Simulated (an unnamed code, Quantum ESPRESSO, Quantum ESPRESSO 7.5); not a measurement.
**Os(0001), 4 layers against a metal electrode**

Aim: potential against charge for Os(0001), 4 layers facing a metal electrode, and the capacitance that follows.

Calculated with Quantum ESPRESSO 7.5; plane-wave DFT, PBEsol, GBRV ultrasoft pseudopotentials (geometry by the unnamed code with PAW datasets; geometry under PBE).

Experimental background.

For Os (polycrystalline sample, no single face), “Anisotropic work function of elemental crystals” (2019, arxiv:1902.07811) quotes earlier work: work function, loosely compared (polycrystalline sample, no single face) 4.84 eV.

## Step 1: Set-up

The cell holds 4 atoms: 4 Os. Cell: a = 2.740 Å, b = 2.740 Å, c = 21.490 Å, α = 90.0°, β = 90.0°, γ = 60.0°. It derives from Os. Vacuum lies along c.

## Step 2: Geometry from the unnamed code

A relaxation in the unnamed code fixes the structure of this slab for the runs on it.

Input file input.yaml:

```yaml
crystal:
  lattice:
    - [2.74, 0.0, 0.0]
    - [1.37, 2.3729096064, 0.0]
    - [0.0, 0.0, 21.48969]
  atoms:
    - { symbol: Os, position: [0.6666666667, 0.6666666667, 0.3490045692] }
    - { symbol: Os, position: [0.0, 0.0, 0.4496681897] }
    - { symbol: Os, position: [0.6666666667, 0.6666666667, 0.5503318103] }
    - { symbol: Os, position: [0.0, 0.0, 0.6509954308] }
kpoints:
  mp_grid: { grid: [12, 12, 1] }
hamiltonian:
  xc: pbe
scf:
  occupations: { method: fermi_dirac, width: 0.1 }
  convergence: { dr2_threshold: 1.0e-08 }
efield:
  axis: 3
  dipole_correction: true
  ramp_position: 0.97
  ramp_width: 0.04
relax:
  f_tol: 0.01
  constraints: [{ sites: [0, 1] }]
output:
  write_potential: true
  write_density: true
  volumetric_format: npy
```

The run is started by

```sh
> dft run input.yaml --threads 4 --pin off --max-ram 8192MiB --backend cpu --events-out ev --progress --plain --runs-dir out
```

Numbers of over 12 decimals in the logs are rounded to 6 here.

Output:

```text
Engine: dft, aarch64-unknown-linux-gnu
Pseudopotentials: kind: paw
Pseudopotential: Os, paw, valence charge 16, recommended cutoff 420 eV (normal), Os.paw
Functional definition: PBE
  parameter kappa = 0.804
  parameter beta = 0.066725
  exchange = pbe_x(kappa = kappa, mu = beta*pi^2/3)
  correlation = pbe_c(beta = beta)
Crystal: 4 atoms, lattice volume = 139.721 Å³
Basis set: ecut = 420 eV, 2729 PW (Γ), exchange–correlation on 40×40×288 points (8 copies of the dense FFT grid, shifted against one another)
Bands: 39, of which v1, the nominal top of the filled ones, is band 32 counted from 1 (31 counted from 0)
Symmetry: 6 space group operations
k-points: 19 of 144 (time reversal used)
Non-local potential: Os, projectors of the file, l = 0: 3, l = 1: 2, l = 2: 2, l = 3: 1
PAW form: soft (Blöchl's): semilocal exchange-correlation on the pseudo side does not see the compensation charge
PAW one-centre angular grid: Os, 590 points (default); XC on 64 Gauss nodes
Initial density: superposition of atomic densities (neutral atoms: chi_scale 0, normalization atom), corrected by the library's trained network
Initial wavefunctions: pseudopotential atomic-orbital guess
Functional: x = pbe(κ = 0.804, μ = 0.219515), c = pbe(β = 0.066725)
SCF iter   1: F=—  HF=-45535.778171 eV  |F-HF|=—  |Δ(HF+E_count)|=         —  Δρ=6.46e-3  dr2=1.81e-1  ethr=1.77e-3  p=-0.002 e·Å  D=-2.30e-3 V/Å  ΔV_dip=0.05 eV  dr2_dipole=3.48e-3  V_vac-E_F(+/−)=5.36/5.30 eV  ⟨swp⟩=8.0  Hψ=3566  notcnv=0
efield: sawtooth ramp at fractional position 0.9700 (set: `efield.ramp_position`, or a place that a band, a saddle search or an elastic batch's reference lends), width 0.0400; the density the first Hamiltonian is built on has a dipole p = -0.002 e·Å; the dipole correction subtracts the counter field D = -2.30e-3 V/Å, which shifts the + side's vacuum level by +0.05 eV against the − side's; the planar-averaged density in the ramp window peaks in size at 2.1e-4 e/Å³
preconditioner: auto → LDOS  [metal: Δε(μ)=0.108 eV  Ē_g=5.630 eV  σ=0.100 eV  W_gap=0.26  n_scr=16 (ndim 8)  ℏωp=17.8 eV  f_vac=0.523  D(μ)=3.40/eV (n_scr^D=14)  β→1.0]
SCF iter   2: F=—  HF=-45535.787965 eV  |F-HF|=—  |Δ(HF+E_count)|=   9.79e-3  Δρ=2.45e-3  dr2=3.40e-2  ethr=2.82e-4  p=-0.000 e·Å  D=-1.08e-4 V/Å  ΔV_dip=0.00 eV  dr2_dipole=2.74e-6  V_vac-E_F(+/−)=5.34/5.34 eV  ⟨swp⟩=2.1  Hψ=1297  notcnv=0
SCF iter   3: F=—  HF=-45535.783851 eV  |F-HF|=—  |Δ(HF+E_count)|=   4.11e-3  Δρ=1.28e-3  dr2=8.78e-3  ethr=5.32e-5  p=-0.000 e·Å  D=-1.61e-4 V/Å  ΔV_dip=0.00 eV  dr2_dipole=1.23e-5  V_vac-E_F(+/−)=5.40/5.39 eV  ⟨swp⟩=2.6  Hψ=1299  notcnv=0
SCF iter   4: F=—  HF=-45535.782114 eV  |F-HF|=—  |Δ(HF+E_count)|=   1.74e-3  Δρ=2.82e-4  dr2=2.39e-4  ethr=1.37e-5  p=-0.000 e·Å  D=-7.14e-5 V/Å  ΔV_dip=0.00 eV  dr2_dipole=2.22e-6  V_vac-E_F(+/−)=5.38/5.38 eV  ⟨swp⟩=2.3  Hψ=1153  notcnv=0
SCF iter   5: F=—  HF=-45535.782096 eV  |F-HF|=—  |Δ(HF+E_count)|=   1.82e-5  Δρ=7.19e-5  dr2=4.83e-6  ethr=3.73e-7  p=-0.000 e·Å  D=-3.25e-5 V/Å  ΔV_dip=0.00 eV  dr2_dipole=1.71e-7  V_vac-E_F(+/−)=5.38/5.38 eV  ⟨swp⟩=2.9  Hψ=1498  notcnv=0
SCF iter   6: F=—  HF=-45535.782119 eV  |F-HF|=—  |Δ(HF+E_count)|=   2.39e-5  Δρ=1.50e-5  dr2=6.53e-7  ethr=7.55e-9  p=-0.000 e·Å  D=-4.20e-6 V/Å  ΔV_dip=0.00 eV  dr2_dipole=2.46e-10  V_vac-E_F(+/−)=5.38/5.38 eV  ⟨swp⟩=2.7  Hψ=1223  notcnv=0
SCF iter   7: F=—  HF=-45535.782120 eV  |F-HF|=—  |Δ(HF+E_count)|=   5.85e-7  Δρ=3.35e-6  dr2=2.73e-8  ethr=1.02e-9  p=-0.000 e·Å  D=-4.03e-6 V/Å  ΔV_dip=0.00 eV  dr2_dipole=1.89e-10  V_vac-E_F(+/−)=5.38/5.38 eV  ⟨swp⟩=3.4  Hψ=1392  notcnv=0
SCF iter   8: F=—  HF=-45535.782120 eV  |F-HF|=—  |Δ(HF+E_count)|=   4.34e-8  Δρ=1.54e-6  dr2=1.05e-8  ethr=1.56e-11  p=0.000 e·Å  D=1.04e-6 V/Å  ΔV_dip=-0.00 eV  dr2_dipole=4.73e-12  V_vac-E_F(+/−)=5.38/5.38 eV  ⟨swp⟩=11.2  Hψ=5640  notcnv=0
SCF iter   9: F=-45535.782120 eV  HF=-45535.782120 eV  |F-HF|=4.87e-10  |Δ(HF+E_count)|=   4.74e-9  Δρ=3.29e-7  dr2=1.91e-10  ethr=1.56e-11  p=-0.000 e·Å  D=-4.68e-7 V/Å  ΔV_dip=0.00 eV  dr2_dipole=3.22e-12  V_vac-E_F(+/−)=5.38/5.38 eV  ⟨swp⟩=10.0  Hψ=5054  notcnv=0
SCF 1 converged in 9 iterations: F = -45535.782120 eV  dr2 = 1.91e-10
  greatest PAW one-centre occupation: 1.000 electrons in one spin orbital (limit 2), on the Os atom at site 2 (counted from 0), in its partial waves of l = 0
relax step   1: F+E_penalty+E_count = -45535.78212003 eV  Δ(F+E_penalty+E_count) = +0.000e0 eV  max|allowed force component| = 5.722e-1 eV/Å  Δτ_max = 0.0000 Å  (9 SCF iters, accepted)
Initial density: handed on by an earlier stage of this run
Initial wavefunctions: those handed on with the density
iter 1 solved again at ethr=3.50e-4 eV; its pass at ethr=3.10e-3 eV (dr2=2.24e-1 eV) is discarded
SCF iter   1: F=—  HF=-45535.782091 eV  |F-HF|=—  |Δ(HF+E_count)|=         —  Δρ=5.12e-3  dr2=2.04e-1  ethr=3.50e-4  p=-0.000 e·Å  D=-3.79e-6 V/Å  ΔV_dip=0.00 eV  dr2_dipole=8.12e-2  V_vac-E_F(+/−)=5.35/5.35 eV  ⟨swp⟩=2.0  Hψ=2731  notcnv=0
efield: sawtooth ramp at fractional position 0.9700 (set: `efield.ramp_position`, or a place that a band, a saddle search or an elastic batch's reference lends), width 0.0400; the density the first Hamiltonian is built on has a dipole p = -0.000 e·Å; the dipole correction subtracts the counter field D = -3.79e-6 V/Å, which shifts the + side's vacuum level by +0.00 eV against the − side's; the planar-averaged density in the ramp window peaks in size at 9.0e-6 e/Å³
preconditioner: auto → LDOS  [metal: Δε(μ)=0.024 eV  Ē_g=5.718 eV  σ=0.100 eV  W_gap=0.06  n_scr=16 (ndim 8)  ℏωp=17.8 eV  f_vac=0.528  D(μ)=3.58/eV (n_scr^D=14)  β→1.0]
SCF iter   2: F=—  HF=-45535.784750 eV  |F-HF|=—  |Δ(HF+E_count)|=   2.66e-3  Δρ=3.67e-3  dr2=7.47e-2  ethr=3.19e-4  p=0.004 e·Å  D=5.70e-3 V/Å  ΔV_dip=-0.12 eV  dr2_dipole=4.30e-4  V_vac-E_F(+/−)=5.23/5.35 eV  ⟨swp⟩=2.4  Hψ=1251  notcnv=0
SCF iter   3: F=—  HF=-45535.770489 eV  |F-HF|=—  |Δ(HF+E_count)|=   1.43e-2  Δρ=4.80e-4  dr2=1.39e-3  ethr=1.17e-4  p=0.003 e·Å  D=3.55e-3 V/Å  ΔV_dip=-0.08 eV  dr2_dipole=4.19e-4  V_vac-E_F(+/−)=5.28/5.35 eV  ⟨swp⟩=2.7  Hψ=1275  notcnv=0
SCF iter   4: F=—  HF=-45535.770371 eV  |F-HF|=—  |Δ(HF+E_count)|=   1.18e-4  Δρ=2.31e-4  dr2=2.08e-4  ethr=2.17e-6  p=0.002 e·Å  D=3.11e-3 V/Å  ΔV_dip=-0.07 eV  dr2_dipole=1.96e-5  V_vac-E_F(+/−)=5.28/5.35 eV  ⟨swp⟩=2.6  Hψ=1297  notcnv=0
[...]
preconditioner: auto → LDOS  [metal: Δε(μ)=0.073 eV  Ē_g=5.648 eV  σ=0.100 eV  W_gap=0.18  n_scr=16 (ndim 8)  ℏωp=17.8 eV  f_vac=0.524  D(μ)=3.49/eV (n_scr^D=14)  β→1.0]
SCF iter   2: F=—  HF=-45535.799733 eV  |F-HF|=—  |Δ(HF+E_count)|=   5.85e-4  Δρ=2.16e-3  dr2=3.15e-2  ethr=1.28e-4  p=-0.000 e·Å  D=-3.16e-4 V/Å  ΔV_dip=0.01 eV  dr2_dipole=1.37e-3  V_vac-E_F(+/−)=5.37/5.36 eV  ⟨swp⟩=2.0  Hψ=1220  notcnv=0
SCF iter   3: F=—  HF=-45535.795123 eV  |F-HF|=—  |Δ(HF+E_count)|=   4.61e-3  Δρ=3.57e-4  dr2=1.51e-3  ethr=4.92e-5  p=0.001 e·Å  D=8.53e-4 V/Å  ΔV_dip=-0.02 eV  dr2_dipole=6.83e-4  V_vac-E_F(+/−)=5.34/5.36 eV  ⟨swp⟩=2.5  Hψ=1144  notcnv=0
SCF iter   4: F=—  HF=-45535.795042 eV  |F-HF|=—  |Δ(HF+E_count)|=   8.17e-5  Δρ=1.84e-4  dr2=1.37e-4  ethr=2.36e-6  p=0.001 e·Å  D=7.49e-4 V/Å  ΔV_dip=-0.02 eV  dr2_dipole=2.44e-6  V_vac-E_F(+/−)=5.34/5.36 eV  ⟨swp⟩=3.0  Hψ=1334  notcnv=0
SCF iter   5: F=—  HF=-45535.795025 eV  |F-HF|=—  |Δ(HF+E_count)|=   1.69e-5  Δρ=6.76e-5  dr2=1.10e-5  ethr=2.13e-7  p=0.001 e·Å  D=8.50e-4 V/Å  ΔV_dip=-0.02 eV  dr2_dipole=3.21e-7  V_vac-E_F(+/−)=5.34/5.36 eV  ⟨swp⟩=2.4  Hψ=1172  notcnv=0
SCF iter   6: F=—  HF=-45535.795038 eV  |F-HF|=—  |Δ(HF+E_count)|=   1.29e-5  Δρ=2.59e-5  dr2=1.35e-6  ethr=1.72e-8  p=0.001 e·Å  D=9.87e-4 V/Å  ΔV_dip=-0.02 eV  dr2_dipole=1.19e-8  V_vac-E_F(+/−)=5.34/5.36 eV  ⟨swp⟩=3.1  Hψ=1405  notcnv=0
SCF iter   7: F=—  HF=-45535.795049 eV  |F-HF|=—  |Δ(HF+E_count)|=   1.09e-5  Δρ=7.73e-6  dr2=2.25e-7  ethr=2.11e-9  p=0.001 e·Å  D=1.03e-3 V/Å  ΔV_dip=-0.02 eV  dr2_dipole=6.94e-8  V_vac-E_F(+/−)=5.34/5.36 eV  ⟨swp⟩=2.5  Hψ=1207  notcnv=0
SCF iter   8: F=-45535.795049 eV  HF=-45535.795049 eV  |F-HF|=1.25e-8  |Δ(HF+E_count)|=   1.31e-7  Δρ=1.60e-6  dr2=6.26e-9  ethr=1.56e-11  p=0.001 e·Å  D=1.05e-3 V/Å  ΔV_dip=-0.02 eV  dr2_dipole=6.90e-10  V_vac-E_F(+/−)=5.34/5.36 eV  ⟨swp⟩=9.7  Hψ=6091  notcnv=0
SCF 3 converged in 8 iterations: F = -45535.795049 eV  dr2 = 6.26e-9
relax step   3: F+E_penalty+E_count = -45535.79504867 eV  Δ(F+E_penalty+E_count) = -1.293e-2 eV  max|allowed force component| = 6.532e-2 eV/Å  Δτ_max = 0.0392 Å  (8 SCF iters, accepted)
SCF iter   1: F=—  HF=-45535.795197 eV  |F-HF|=—  |Δ(HF+E_count)|=         —  Δρ=2.08e-4  dr2=2.95e-4  ethr=6.07e-6  p=0.001 e·Å  D=1.05e-3 V/Å  ΔV_dip=-0.02 eV  dr2_dipole=1.12e-4  V_vac-E_F(+/−)=5.34/5.36 eV  ⟨swp⟩=2.1  Hψ=1337  notcnv=0
efield: sawtooth ramp at fractional position 0.9700 (set: `efield.ramp_position`, or a place that a band, a saddle search or an elastic batch's reference lends), width 0.0400; the density the first Hamiltonian is built on has a dipole p = 0.001 e·Å; the dipole correction subtracts the counter field D = 1.05e-3 V/Å, which shifts the + side's vacuum level by -0.02 eV against the − side's; the planar-averaged density in the ramp window peaks in size at 6.2e-6 e/Å³
preconditioner: auto → LDOS  [metal: Δε(μ)=0.079 eV  Ē_g=5.648 eV  σ=0.100 eV  W_gap=0.19  n_scr=16 (ndim 8)  ℏωp=17.8 eV  f_vac=0.524  D(μ)=3.48/eV (n_scr^D=14)  β→1.0]
SCF iter   2: F=—  HF=-45535.795208 eV  |F-HF|=—  |Δ(HF+E_count)|=   1.05e-5  Δρ=1.81e-4  dr2=1.89e-4  ethr=4.61e-7  p=0.001 e·Å  D=7.74e-4 V/Å  ΔV_dip=-0.02 eV  dr2_dipole=5.68e-7  V_vac-E_F(+/−)=5.35/5.36 eV  ⟨swp⟩=3.6  Hψ=1614  notcnv=0
SCF iter   3: F=—  HF=-45535.795174 eV  |F-HF|=—  |Δ(HF+E_count)|=   3.37e-5  Δρ=4.91e-5  dr2=1.22e-5  ethr=2.95e-7  p=0.001 e·Å  D=9.29e-4 V/Å  ΔV_dip=-0.02 eV  dr2_dipole=1.32e-6  V_vac-E_F(+/−)=5.34/5.36 eV  ⟨swp⟩=2.1  Hψ=1102  notcnv=0
SCF iter   4: F=—  HF=-45535.795184 eV  |F-HF|=—  |Δ(HF+E_count)|=   9.89e-6  Δρ=9.68e-6  dr2=3.01e-7  ethr=1.91e-8  p=0.001 e·Å  D=9.25e-4 V/Å  ΔV_dip=-0.02 eV  dr2_dipole=8.44e-10  V_vac-E_F(+/−)=5.34/5.36 eV  ⟨swp⟩=2.3  Hψ=1211  notcnv=0
SCF iter   5: F=—  HF=-45535.795180 eV  |F-HF|=—  |Δ(HF+E_count)|=   3.73e-6  Δρ=4.01e-6  dr2=2.31e-8  ethr=4.71e-10  p=0.001 e·Å  D=9.26e-4 V/Å  ΔV_dip=-0.02 eV  dr2_dipole=1.11e-9  V_vac-E_F(+/−)=5.34/5.36 eV  ⟨swp⟩=2.8  Hψ=1531  notcnv=0
SCF iter   6: F=-45535.795180 eV  HF=-45535.795180 eV  |F-HF|=4.07e-9  |Δ(HF+E_count)|=   5.55e-8  Δρ=1.23e-6  dr2=3.33e-9  ethr=1.56e-11  p=0.001 e·Å  D=9.37e-4 V/Å  ΔV_dip=-0.02 eV  dr2_dipole=3.28e-11  V_vac-E_F(+/−)=5.34/5.36 eV  ⟨swp⟩=10.8  Hψ=5381  notcnv=0
SCF 4 converged in 6 iterations: F = -45535.795180 eV  dr2 = 3.33e-9
relax step   4: F+E_penalty+E_count = -45535.79518012 eV  Δ(F+E_penalty+E_count) = -1.315e-4 eV  max|allowed force component| = 8.519e-3 eV/Å  Δτ_max = 0.0037 Å  (6 SCF iters, accepted)
NSCF: frozen V_eff on 19 k-points
the band table was solved once a step of the walk had ended and its energy, with any forces and stress, was formed, with the checks that follow a solve (3247 applications of the Hamiltonian). They found nothing against the state; the energy, forces and stress were not computed again (output.eigenvalues in the input reference)
WARN: The output density's exchange-correlation potential varies sharply where the density is thin. Do not read a vacuum level from v_tot or v_xc, or from such a field of the output density. On a cell that repeats whose density bears no net charge and no dipole along the vacuum's axis use v_es (v_loc + v_h of the components); under efield.dipole_correction with no amplitude use v_es + v_field, which holds any externa [...]
SCF converged after 6 iterations
Free energy (F): -45535.795180 eV
Harris-Foulkes:  -45535.795180 eV  (|F-HF|=4.07e-9)
Internal energy: -45535.678869 eV  (E = F + TS)
E sigma→0 (E₀):  -45535.737025 eV
Entropy (-TS):   -0.116311 eV (-29.078 meV/atom)
Fermi energy:    7.270001 eV
Dipole field:    D = 0.000946 V/Å  (p = 0.000730 e·Å, saw-weighted, corrected)
Work function:   Φ+ = 5.3412 eV   Φ− = 5.3616 eV
Levels:          The Fermi level and band energies are counted from a zero that moves with the ramp; work functions are not
--- Per-component energies (eV) ---
  E_band       = -1444.251113
  E_kinetic    = 2242.164932
  E_local      = -78316.082338  (includes V_loc(G=0)·N_el)
  E_nonlocal   = -7.906432
  E_hartree    = 38302.940463
  E_xc         = -1063.150706
  E_vxc        = -1131.164778  (∫ρ·V_xc dr)
  E_paw        = -36046.555100  (= ΣΔE_a)
  E_vpaw       = -837.133027  (= ΣTr[D̂ρ^β])
  E_aug_tail   = -0.000339  (compensation charges beyond the density's cutoff)
  E_efield     = 0.000000  (sawtooth field / dipole correction)
  E_vefield    = -0.012626  (∫n·V_field dr)
  E_ewald      = 29352.910650
  E_smearing   = -0.116311  (= −TS)
  E_closure    = -0.000000  (closes the sum)
  Σ components = -45535.795180   (vs F -45535.795180, Δ=0.00e0)
--- Forces (eV/Å), atoms counted from 1 ---
  atom   1  Os     0.00000000    -0.00000000     0.52246305
  atom   2  Os    -0.00000000     0.00000000    -0.52107199
  atom   3  Os    -0.00000000    -0.00000000     0.00712194
  atom   4  Os    -0.00000000     0.00000000    -0.00851926
  max |Σ_I F_I| component: 6.25e-6 eV/Å
--- Band table (eV; the first three rows and the last of 19) ---
  k-point 0: bands = [... 28 lower, 4.9032, 5.0417, 5.0417, 6.4392, 6.4392, 6.6486, 7.6327, 7.6780, ... 3 higher]
  k-point 1: bands = [... 28 lower, 5.0358, 5.0810, 5.2397, 6.1156, 6.3669, 6.5229, 6.8853, 7.6009, ... 3 higher]
  k-point 2: bands = [... 28 lower, 4.9989, 5.4525, 5.5033, 5.8255, 6.0595, 6.5013, 6.8707, 7.4790, ... 3 higher]
  k-point 18: bands = [... 28 lower, 4.8516, 5.8341, 6.6243, 8.1776, 8.2279, 8.3421, 8.8557, 8.8904, ... 3 higher]
--- Relaxed structure (4 steps of the walk, 3 accepted, 0 SCFs on fresh bases) ---
  F+E_penalty+E_count = -45535.79518012 eV   max|allowed force component| = 8.519e-3 eV/Å
  atoms:
    - { symbol: Os, position: [0.666667, 0.666667, 0.3490045692] }
    - { symbol: Os, position: [0.0, 0.0, 0.4496681897] }
    - { symbol: Os, position: [0.666667, 0.666667, 0.550814] }
    - { symbol: Os, position: [-4.790622182270039e-19, 0, 0.649345] }
```

Wall time 8.8 s (4 threads of Arm Neoverse V2, shared host); peak memory 0.43 GiB; 34 s of CPU time.

Relaxation path:

```
step  energy less that of the first step (eV)  largest force component (eV/Å)
   1                                   0.0000                          0.5722
   2                                   0.0118                          0.8684
   3                                  -0.0129                          0.0653
   4                                  -0.0131                          0.0085
```

Relaxation step 2 was tried and not accepted.

Forces are held to the 6 operations that the run works with; a distortion that breaks them can't arise in this run.

The atoms that moved most (Å):

| atom | dx | dy | dz | length |
| --- | --- | --- | --- | --- |
| Os4 | 0.000 | 0.000 | -0.035 | 0.035 |
| Os3 | 0.000 | 0.000 | 0.010 | 0.010 |

The relaxation lowers the energy by 3 meV an atom. Held were the atoms numbered 1 and 2; the forces quoted are those on the free ones.

This step gave:

```
free energy                     : -45535.7952 eV
energy at zero smearing         : -45535.7370 eV
smearing term TS                : 0.1163 eV
Fermi energy                    : 7.270 eV
symmetry operations             : 6
work function of the upper face : 5.341 eV
work function of the lower face : 5.362 eV
dipole along the normal         : 7.30e-4 e·Å
```

[end of part 1 of 7]

[Logs are printed without paths, hosts, clocks, repeated set-up lines and the standing remarks that a program may print on its own settings, such as how far it seeks lower states.]

[Hosts, paths, dates, database ids (printed as entryN), source tags and the programs' standing remarks are cut or masked in the printed files.]

[Maps of the electrostatic potential energy from the unnamed code leave out the sawtooth potential of an applied field or a dipole correction, so their vacuum need not be flat; planar profiles and work functions include it.]
